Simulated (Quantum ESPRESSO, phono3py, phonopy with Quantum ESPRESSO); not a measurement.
# Phonon transport in KI (Fm-3m) with pw.x and phono3py, part 5 of 11

Wanted: κ(T) of KI with its sensitivity to mesh, solver and scattering.

Measurements to reproduce:
- thermal conductivity 2.6 W/m/K near room temperature (given in “Combining the AFLOW GIBBS and Elastic Libraries to efficiently and robustly screen thermo-mechanical properties of solids”, 2017, arXiv:1611.05714)
- thermal conductivity 2.6 W/m/K near room temperature (given in “Predicting the lattice thermal conductivity of solids by solving the Boltzmann transport equation: AFLOW - AAPL an automated, accurate and efficient framework”, 2017, arXiv:1611.05481)

Quantum ESPRESSO 7.5 and phono3py 4.10.0; DFT PBE, scalar-relativistic, plane waves, GBRV ultrasoft pseudopotentials.

So far, mean eps_inf: step 5 (zone-centre response) 2.86.

## (6) A displaced supercell, displacement 0.02 Å, order of constants 2

One atom (for the harmonic constants) or a pair of atoms (for the cubic ones) is moved by a few hundredths of an ångström; the forces on all atoms give a column of force constants. The threshold is tight because the forces are small.

System of this step: KI. Symmetry: Imm2, No. 44, orthorhombic system. The conventional cell has a = 10.020 Å, b = 14.170 Å, c = 10.020 Å, α = 90.00°, β = 90.00°, γ = 90.00°. Nearest to K lie 6 I at 3.53 to 3.56 Å. K has 6 I at 3.54 Å nearest. Nearest to K lie 6 I at 3.54 Å. Nearest to I lie 6 K at 3.54 Å. Farther neighbours and most contacts between anions are not listed.

disp-00001.in reads:

```
 &control
    calculation='scf',
    prefix='x',
    outdir='./tmp',
    pseudo_dir='./pseudo',
    tprnfor=.true.,
    disk_io='none',
 /
 &system
    ibrav=0,
    nat=16,
    ntyp=2,
    ecutwfc=40.0,
    ecutrho=240.0,
    occupations='fixed',
    nbnd=66,
 /
 &electrons
    conv_thr=1.0d-11,
    mixing_beta=0.7,
    electron_maxstep=100,
 /
ATOMIC_SPECIES
 K      39.0983  K.upf
 I     126.9045  I.upf
CELL_PARAMETERS angstrom
     0.000000000    7.084881498    7.084881498
     7.084881498    0.000000000    7.084881498
     7.084881498    7.084881498    0.000000000
ATOMIC_POSITIONS crystal
 K      0.001996101   0.000000000   0.000000000
 K      0.500000000   0.000000000   0.000000000
 K      0.000000000   0.500000000   0.000000000
 K      0.500000000   0.500000000   0.000000000
 K      0.000000000   0.000000000   0.500000000
 K      0.500000000   0.000000000   0.500000000
 K      0.000000000   0.500000000   0.500000000
 K      0.500000000   0.500000000   0.500000000
 I      0.250000000   0.250000000   0.250000000
 I      0.750000000   0.250000000   0.250000000
 I      0.250000000   0.750000000   0.250000000
 I      0.750000000   0.750000000   0.250000000
 I      0.250000000   0.250000000   0.750000000
 I      0.750000000   0.250000000   0.750000000
 I      0.250000000   0.750000000   0.750000000
 I      0.750000000   0.750000000   0.750000000
K_POINTS automatic
 2 2 2 0 0 0
```

Command:

```bash
$ OMP_NUM_THREADS=1 mpirun -n 4 pw.x -nk 4 -in disp-00001.in > disp-00001.out
```

What it wrote:

```text
[banner, memory and clock lines left out]
Program PWSCF v.7.5

     Message from routine setup:
     using ibrav=0 with symmetry is DISCOURAGED, use correct ibrav instead

     G-vector sticks info

     bravais-lattice index     =            0
     lattice parameter (alat)  =      18.9342  a.u.
     unit-cell volume          =    4799.8136 (a.u.)^3
     number of atoms/cell      =           16
     number of atomic types    =            2
     number of electrons       =       128.00
     number of Kohn-Sham states=           66
     kinetic-energy cutoff     =      40.0000  Ry
     charge density cutoff     =     240.0000  Ry
     scf convergence threshold =      1.0E-11
     mixing beta               =       0.7000
     number of iterations used =            8  plain     mixing
     Exchange-correlation= SLA  PW   PBE  PBE
                           (   1   4   3   4   0   0   0)

     celldm(1)=  18.934178  celldm(2)=   0.000000  celldm(3)=   0.000000
     celldm(4)=   0.000000  celldm(5)=   0.000000  celldm(6)=   0.000000

     crystal axes: (cart. coord. in units of alat)
               a(1) = (   0.000000   0.707107   0.707107 )
               a(2) = (   0.707107   0.000000   0.707107 )
               a(3) = (   0.707107   0.707107   0.000000 )

     reciprocal axes: (cart. coord. in units 2 pi/alat)
               b(1) = ( -0.707107  0.707107  0.707107 )
               b(2) = (  0.707107 -0.707107  0.707107 )
               b(3) = (  0.707107  0.707107 -0.707107 )

     PseudoPot. # 1 for K  read from file:
     ./pseudo/K.upf
     Pseudo is Ultrasoft + core correction, Zval =  9.0
     Using radial grid of  841 points,  6 beta functions with:
                l(1) =   0
                l(2) =   0
                l(3) =   1
                l(4) =   1
                l(5) =   2
                l(6) =   2
     Q(r) pseudized with  6 coefficients,  rinner =    1.500   1.500   1.500
                                                       1.500   1.500

     PseudoPot. # 2 for I  read from file:
     ./pseudo/I.upf
     Pseudo is Ultrasoft + core correction, Zval =  7.0
     Using radial grid of  893 points,  6 beta functions with:
                l(1) =   0
                l(2) =   0
                l(3) =   1
                l(4) =   1
                l(5) =   2
                l(6) =   2
     Q(r) pseudized with  8 coefficients,  rinner =    1.500   1.500   1.500
                                                       1.500   1.500

     atomic species   valence    mass     pseudopotential
     K                 9.00    39.09830     K ( 1.00)
     I                 7.00   126.90450     I ( 1.00)

      4 Sym. Ops. (no inversion) found

   Cartesian axes

     site n.     atom                  positions (alat units)
         1        K      tau(   1) = (   0.0000000   0.0014115   0.0014115  )
         2        K      tau(   2) = (   0.0000000   0.3535534   0.3535534  )
         3        K      tau(   3) = (   0.3535534   0.0000000   0.3535534  )
         4        K      tau(   4) = (   0.3535534   0.3535534   0.7071068  )
         5        K      tau(   5) = (   0.3535534   0.3535534   0.0000000  )
         6        K      tau(   6) = (   0.3535534   0.7071068   0.3535534  )
         7        K      tau(   7) = (   0.7071068   0.3535534   0.3535534  )
         8        K      tau(   8) = (   0.7071068   0.7071068   0.7071068  )
         9        I      tau(   9) = (   0.3535534   0.3535534   0.3535534  )
        10        I      tau(  10) = (   0.3535534   0.7071068   0.7071068  )
        11        I      tau(  11) = (   0.7071068   0.3535534   0.7071068  )
        12        I      tau(  12) = (   0.7071068   0.7071068   1.0606602  )
        13        I      tau(  13) = (   0.7071068   0.7071068   0.3535534  )
        14        I      tau(  14) = (   0.7071068   1.0606602   0.7071068  )
        15        I      tau(  15) = (   1.0606602   0.7071068   0.7071068  )
        16        I      tau(  16) = (   1.0606602   1.0606602   1.0606602  )

     number of k points=     5
                       cart. coord. in units 2pi/alat
        k(    1) = (   0.0000000   0.0000000   0.0000000), wk =   0.2500000
        k(    2) = (  -0.3535534  -0.3535534   0.3535534), wk =   0.5000000
        k(    3) = (  -0.7071068   0.0000000   0.0000000), wk =   0.2500000
        k(    4) = (  -0.3535534  -0.3535534  -0.3535534), wk =   0.5000000
        k(    5) = (  -0.0000000  -0.7071068   0.0000000), wk =   0.5000000

     Dense  grid:   301475 G-vectors     FFT dimensions: (  96,  96,  96)

     Smooth grid:   163905 G-vectors     FFT dimensions: (  80,  80,  80)

     Check: negative core charge=   -0.000002

     Initial potential from superposition of free atoms

     starting charge     123.9718, renormalised to     128.0000
     Starting wfcs are   96 randomized atomic wfcs

     per-process dynamical memory:   289.8 Mb

     Self-consistent Calculation

     iteration #  1     ecut=    40.00 Ry     beta= 0.70
     Davidson diagonalization with overlap
     ethr =  1.00E-02,  avg # of iterations =  2.0

     Threshold (ethr) on eigenvalues was too large:
     Diagonalizing with lowered threshold

     Davidson diagonalization with overlap
     ethr =  5.80E-04,  avg # of iterations =  4.0

     total energy              =    -982.59454871 Ry
     estimated scf accuracy    <       0.69879882 Ry

     iteration #  2     ecut=    40.00 Ry     beta= 0.70
     Davidson diagonalization with overlap
     ethr =  5.46E-04,  avg # of iterations =  4.6

     total energy              =    -982.84760575 Ry
     estimated scf accuracy    <       0.05033490 Ry

     iteration #  3     ecut=    40.00 Ry     beta= 0.70
     Davidson diagonalization with overlap
     ethr =  3.93E-05,  avg # of iterations =  8.6

     total energy              =    -982.87102277 Ry
     estimated scf accuracy    <       0.01415028 Ry

     iteration #  4     ecut=    40.00 Ry     beta= 0.70
     Davidson diagonalization with overlap
     ethr =  1.11E-05,  avg # of iterations =  5.8

     total energy              =    -982.87637300 Ry
     estimated scf accuracy    <       0.00785798 Ry

     iteration #  5     ecut=    40.00 Ry     beta= 0.70
     Davidson diagonalization with overlap
     ethr =  6.14E-06,  avg # of iterations =  2.0

     total energy              =    -982.87612907 Ry
     estimated scf accuracy    <       0.00126252 Ry

     iteration #  6     ecut=    40.00 Ry     beta= 0.70
     Davidson diagonalization with overlap
     ethr =  9.86E-07,  avg # of iterations =  5.4

     total energy              =    -982.87698349 Ry
     estimated scf accuracy    <       0.00081208 Ry

     iteration #  7     ecut=    40.00 Ry     beta= 0.70
     Davidson diagonalization with overlap
     ethr =  6.34E-07,  avg # of iterations =  1.6

     total energy              =    -982.87690577 Ry
     estimated scf accuracy    <       0.00024363 Ry

     iteration #  8     ecut=    40.00 Ry     beta= 0.70
     Davidson diagonalization with overlap
     ethr =  1.90E-07,  avg # of iterations =  4.0

     total energy              =    -982.87700102 Ry
     estimated scf accuracy    <       0.00000124 Ry

     iteration #  9     ecut=    40.00 Ry     beta= 0.70
     Davidson diagonalization with overlap
     c_bands:  1 eigenvalues not converged
     ethr =  9.69E-10,  avg # of iterations = 18.8

     total energy              =    -982.87703102 Ry
     estimated scf accuracy    <       0.00000048 Ry

     iteration # 10     ecut=    40.00 Ry     beta= 0.70
     Davidson diagonalization with overlap
     ethr =  3.76E-10,  avg # of iterations =  2.6

     total energy              =    -982.87703091 Ry
     estimated scf accuracy    <       0.00000054 Ry

     iteration # 11     ecut=    40.00 Ry     beta= 0.70
     Davidson diagonalization with overlap
     ethr =  3.76E-10,  avg # of iterations =  2.0

     total energy              =    -982.87703079 Ry
     estimated scf accuracy    <       0.00000037 Ry

     iteration # 12     ecut=    40.00 Ry     beta= 0.70
     Davidson diagonalization with overlap
     ethr =  2.88E-10,  avg # of iterations =  2.0

     total energy              =    -982.87703081 Ry
     estimated scf accuracy    <       0.00000005 Ry

     iteration # 13     ecut=    40.00 Ry     beta= 0.70
     Davidson diagonalization with overlap
     ethr =  3.89E-11,  avg # of iterations =  7.0

     total energy              =    -982.87703085 Ry
     estimated scf accuracy    <          4.2E-09 Ry

     iteration # 14     ecut=    40.00 Ry     beta= 0.70
     Davidson diagonalization with overlap
     ethr =  3.30E-12,  avg # of iterations = 10.8

     total energy              =    -982.87703085 Ry
     estimated scf accuracy    <          8.4E-09 Ry

     iteration # 15     ecut=    40.00 Ry     beta= 0.70
     Davidson diagonalization with overlap
     ethr =  3.30E-12,  avg # of iterations =  2.6

     total energy              =    -982.87703085 Ry
     estimated scf accuracy    <          9.0E-10 Ry

     iteration # 16     ecut=    40.00 Ry     beta= 0.70
     Davidson diagonalization with overlap
     ethr =  7.04E-13,  avg # of iterations =  7.8

     total energy              =    -982.87703085 Ry
     estimated scf accuracy    <          2.4E-11 Ry

     iteration # 17     ecut=    40.00 Ry     beta= 0.70
     Davidson diagonalization with overlap
     ethr =  1.00E-13,  avg # of iterations =  8.4

     End of self-consistent calculation

          k = 0.0000 0.0000 0.0000 ( 20395 PWs)   bands (ev):

   -27.2225 -27.2205 -27.2205 -27.2205 -27.2205 -27.2199 -27.2199 -27.2198
   -10.8399 -10.8399 -10.8398 -10.8398 -10.7444 -10.7444 -10.7444 -10.7185
   -10.7185 -10.7185 -10.7185 -10.7185 -10.7185 -10.7033 -10.7033 -10.7033
   -10.7033 -10.7033 -10.7033 -10.7033 -10.7033 -10.7024 -10.7024 -10.7024
    -9.1892  -9.0499  -9.0497  -9.0496  -8.9223  -8.9223  -8.9221  -8.9220
     0.0011   0.0012   0.0012   0.0012   0.3180   0.3180   0.3181   0.9388
     0.9392   0.9395   0.9395   0.9399   0.9400   0.9721   0.9721   0.9721
     0.9722   0.9727   0.9727   0.9730   0.9732   1.3016   1.3016   1.3016
     5.2452   6.8163

          k =-0.3536-0.3536 0.3536 ( 20462 PWs)   bands (ev):

   -27.2215 -27.2215 -27.2202 -27.2202 -27.2202 -27.2202 -27.2202 -27.2202
   -10.7868 -10.7868 -10.7862 -10.7862 -10.7857 -10.7857 -10.7754 -10.7754
   -10.7196 -10.7194 -10.7194 -10.7193 -10.7193 -10.7191 -10.7112 -10.7112
   -10.7112 -10.7112 -10.7112 -10.7111 -10.7027 -10.7027 -10.7026 -10.7026
    -9.0527  -9.0526  -8.9884  -8.9884  -8.9842  -8.9842  -8.9797  -8.9796
     0.2830   0.2831   0.2860   0.2860   0.2888   0.2890   0.5531   0.5532
     0.7629   0.7629   0.7682   0.7682   0.7735   0.7735   0.9535   0.9536
     0.9554   0.9554   0.9573   0.9574   1.1285   1.1285   1.1296   1.1296
     6.3385   6.3385

          k =-0.7071 0.0000 0.0000 ( 20554 PWs)   bands (ev):

[...]
6.5693   6.5693

          k =-0.3536-0.3536-0.3536 ( 20462 PWs)   bands (ev):

[...]
6.3365   6.3405

          k =-0.0000-0.7071 0.0000 ( 20554 PWs)   bands (ev):

   -27.2212 -27.2211 -27.2205 -27.2205 -27.2205 -27.2205 -27.2199 -27.2199
   -10.7976 -10.7976 -10.7976 -10.7975 -10.7551 -10.7551 -10.7495 -10.7494
   -10.7321 -10.7321 -10.7319 -10.7319 -10.7213 -10.7211 -10.7211 -10.7210
   -10.7102 -10.7102 -10.7101 -10.7101 -10.7039 -10.7038 -10.7038 -10.7038
    -9.0622  -9.0620  -8.9949  -8.9949  -8.9741  -8.9741  -8.9731  -8.9729
     0.2911   0.2912   0.2912   0.2913   0.5309   0.5313   0.5847   0.5847
     0.5848   0.5848   0.7118   0.7119   0.8091   0.8093   0.8094   0.8097
     0.9814   0.9816   0.9816   0.9817   1.0993   1.0994   1.0995   1.0996
     6.5685   6.5701

     highest occupied, lowest unoccupied level (ev):     1.3016    5.2452

!    total energy              =    -982.87703085 Ry
     estimated scf accuracy    <          8.9E-12 Ry

     The total energy is the sum of the following terms:
     one-electron contribution =    -239.42105802 Ry
     hartree contribution      =     154.95673063 Ry
     xc contribution           =    -460.22353250 Ry
     ewald contribution        =    -438.18917097 Ry

     convergence has been achieved in  17 iterations

     Forces acting on atoms (cartesian axes, Ry/au):

     atom    1 type  1   force =    -0.00000000   -0.00074757   -0.00074757
     atom    2 type  1   force =     0.00000000    0.00013654    0.00013654
     atom    3 type  1   force =     0.00011011   -0.00000807    0.00002657
     atom    4 type  1   force =    -0.00011011    0.00002657   -0.00000807
     atom    5 type  1   force =     0.00011011    0.00002657   -0.00000807
     atom    6 type  1   force =    -0.00011011   -0.00000807    0.00002657
     atom    7 type  1   force =     0.00000000   -0.00008259   -0.00008259
     atom    8 type  1   force =     0.00000000    0.00008354    0.00008354
     atom    9 type  2   force =    -0.00000006   -0.00000702   -0.00000702
     atom   10 type  2   force =    -0.00000127    0.00001488    0.00001488
     atom   11 type  2   force =     0.00000000    0.00027261    0.00001393
     atom   12 type  2   force =    -0.00000000    0.00001568    0.00025513
     atom   13 type  2   force =    -0.00000000    0.00001393    0.00027261
     atom   14 type  2   force =     0.00000000    0.00025513    0.00001568
     atom   15 type  2   force =     0.00000127    0.00001488    0.00001488
     atom   16 type  2   force =     0.00000006   -0.00000702   -0.00000702

     Total force =     0.001231     Total SCF correction =     0.000002
     Message from routine punch:
     Nothing written, as per user request (disk_io='none')
```

Wall time 4.7 min (4 MPI ranks of Arm Neoverse V1, shared host).

At this level the gap is 3.94 eV on the k-mesh of the self-consistent run, which can miss the band edges.

## (7) Harmonic phonons by phonopy

This step: DFT PBE, scalar-relativistic, plane waves, GBRV ultrasoft pseudopotentials (phonopy with Quantum ESPRESSO 4.10.0 / 7.5).

Wall time 4.7 min (8 threads); 38 min of CPU time.

Numbers from this step:

```yaml
point_group: m-3m
highest_frequency: 133.6 cm⁻¹
debye_temperature_from_the_second_moment: 149 K
lowest_frequency_on_the_path: 0 cm⁻¹
zero_point_energy: 0.02738 eV/cell
gamma_frequencies: 0, 0, 0, 97.35, 97.35, 97.35 cm⁻¹ (negative: imaginary)
```

Phonopy, LO-TO term from ph.x's tensors. The phonon branches at the labelled points (cm⁻¹):

| point | branch 1 | branch 2 | branch 3 | branch 4 | branch 5 | branch 6 |
| --- | --- | --- | --- | --- | --- | --- |
| Γ | 0 | 0 | 0 | 97 | 97 | 134 |
| halfway | 23 | 23 | 59 | 101 | 101 | 114 |
| X | 29 | 29 | 49 | 101 | 101 | 106 |
| halfway | 32 | 36 | 48 | 99 | 102 | 106 |
| U | 38 | 45 | 50 | 95 | 105 | 106 |
| jump to K | 38 | 45 | 50 | 95 | 105 | 106 |
| halfway | 27 | 45 | 54 | 87 | 103 | 124 |
| Γ | 0 | 0 | 0 | 97 | 97 | 134 |
| halfway | 34 | 34 | 46 | 93 | 93 | 131 |
| L | 50 | 50 | 66 | 88 | 88 | 127 |
| halfway | 46 | 46 | 59 | 91 | 98 | 117 |
| W | 40 | 40 | 54 | 95 | 105 | 105 |
| halfway | 33 | 42 | 47 | 98 | 102 | 106 |
| X | 29 | 29 | 49 | 101 | 101 | 106 |

The phonon branches as a text plot (rows in cm⁻¹):

```
    131 |**                        ************
    125 |  **                   ***            ******
    120 |    *                **                     *
    114 |     **            **                        **
    109 |       ** ***********                          ** ******
    103 |     *************   *****                    **********
     97 |*****         ****        *********         **   ******
     92 |                  *     ****       ****    ******
     86 |                   *****               *****
     81 |
     75 |
     70 |
     64 |       **          **                  ******
     58 |     **  *        *  **               *      **
     53 |          **           *            **  *      *****
     47 |    *       ****** *****           *  ** *****      ****
     42 |               *  *     **          **        *******
     36 |  **          * ** **   **        **              ** *
     31 |          ******     **   **                        ****
     25 |     *****             *  **    ***
     19 | *  *                   **      **
     14 |  **                      ***  *
      8 | *                          *  *
      3 |*                            **
         Γ           X  U|K            Γ         L        W     X
```

The modes has structure finer than the step of the table below, so its rows give means over 5 cm⁻¹, whole bins alone (the curve runs from -10 to 147 cm⁻¹). Peaks (cm⁻¹: height): I 47.4: 0.107, 59.2: 0.0761, 100.8: 0.0216; K 40.4: 0.0124, 100.8: 0.101.

Phonopy on the run's constants, 13x13x13 mesh, Gaussian sigma 2.0 cm⁻¹. The modes by wavenumber; means over each step; values in 1/cm⁻¹/cell:

| wavenumber (cm⁻¹) | I | K |
| --- | --- | --- |
| -5 | 2.5e-5 | 7.6e-6 |
| 0 | 1.6e-4 | 5.1e-5 |
| 5 | 3.1e-4 | 9.1e-5 |
| 10 | 0.00193 | 5.7e-4 |
| 15 | 0.00451 | 0.00127 |
| 20 | 0.00944 | 0.00251 |
| 25 | 0.0207 | 0.00516 |
| 30 | 0.0438 | 0.0103 |
| 35 | 0.0573 | 0.0120 |
| 40 | 0.0711 | 0.0122 |
| 45 | 0.0907 | 0.0104 |
| 50 | 0.0868 | 0.00635 |
| 55 | 0.0565 | 0.00419 |
| 60 | 0.0678 | 0.00350 |
| 65 | 0.0186 | 6.6e-4 |
| 70 | 5.9e-4 | 1.2e-5 |
| 75 | 6.0e-7 | 5.0e-7 |
| 80 | 1.7e-5 | 8.0e-4 |
| 85 | 0.00130 | 0.0271 |
| 90 | 0.00740 | 0.0796 |
| 95 | 0.0143 | 0.0910 |
| 100 | 0.0203 | 0.0976 |
| 105 | 0.0127 | 0.0696 |
| 110 | 0.00412 | 0.0449 |
| 115 | 0.00185 | 0.0378 |
| 120 | 0.00193 | 0.0356 |
| 125 | 0.00255 | 0.0309 |
| 130 | 0.00225 | 0.0141 |
| 135 | 4.5e-4 | 0.00187 |
| 140 | 4.5e-6 | 1.9e-5 |

Harmonic. Thermo, by row:

| T (K) | F_vib (meV/atom) | S (J/mol-atom/K) | C_V (J/mol-atom/K) |
| --- | --- | --- | --- |
| 0 | 13.69 | 0 | 0 |
| 50 | 10.99 | 13.54 | 17.15 |
| 100 | 0.09 | 27.52 | 22.43 |
| 150 | -16.75 | 36.92 | 23.76 |
| 200 | -37.75 | 43.83 | 24.26 |
| 250 | -61.93 | 49.27 | 24.5 |
| 300 | -88.65 | 53.75 | 24.63 |
| 350 | -117.5 | 57.56 | 24.71 |
| 400 | -148.2 | 60.86 | 24.76 |
| 450 | -180.5 | 63.78 | 24.8 |
| 500 | -214.3 | 66.39 | 24.82 |
| 550 | -249.3 | 68.76 | 24.84 |
| 600 | -285.5 | 70.92 | 24.86 |
| 650 | -322.8 | 72.91 | 24.87 |
| 700 | -361 | 74.75 | 24.88 |
| 750 | -400.2 | 76.47 | 24.89 |
| 800 | -440.3 | 78.08 | 24.89 |
| 850 | -481.1 | 79.59 | 24.9 |
| 900 | -522.8 | 81.01 | 24.9 |
| 950 | -565.1 | 82.36 | 24.9 |
| 1000 | -608.1 | 83.63 | 24.91 |

No LO-TO term. The modes at Γ (shares of kinetic energy by element, %):

| mode | frequency (cm⁻¹) | symmetry | K % | I % |
| --- | --- | --- | --- | --- |
| 1 | 0.0 | T1u | 24 | 76 |
| 2 | 0.0 | T1u | 24 | 76 |
| 3 | 0.0 | T1u | 24 | 76 |
| 4 | 97.3 | T1u | 76 | 24 |
| 5 | 97.3 | T1u | 76 | 24 |
| 6 | 97.3 | T1u | 76 | 24 |

Displacements in mode 4 (97.3 cm⁻¹), the largest set to 1:
```
K1   0.00  0.10  1.00
I2   0.00 -0.03 -0.31
```

No mode is imaginary beyond numerical noise along the path.

The time given is that of the 2 pw.x runs on displaced cells behind this step.

(Continued in part 6 of 11.)

[Logs are printed without paths, hosts, clocks, repeated set-up lines and the standing remarks that a program may print on its own settings, such as how far it seeks lower states.]

[Hosts, paths, dates, database ids (printed as entryN), source tags and the programs' standing remarks are cut or masked in the printed files.]

[A step with changed settings may run another functional than the one named; its input shows which.]

[Of the runs on displaced cells, only some may be shown.]
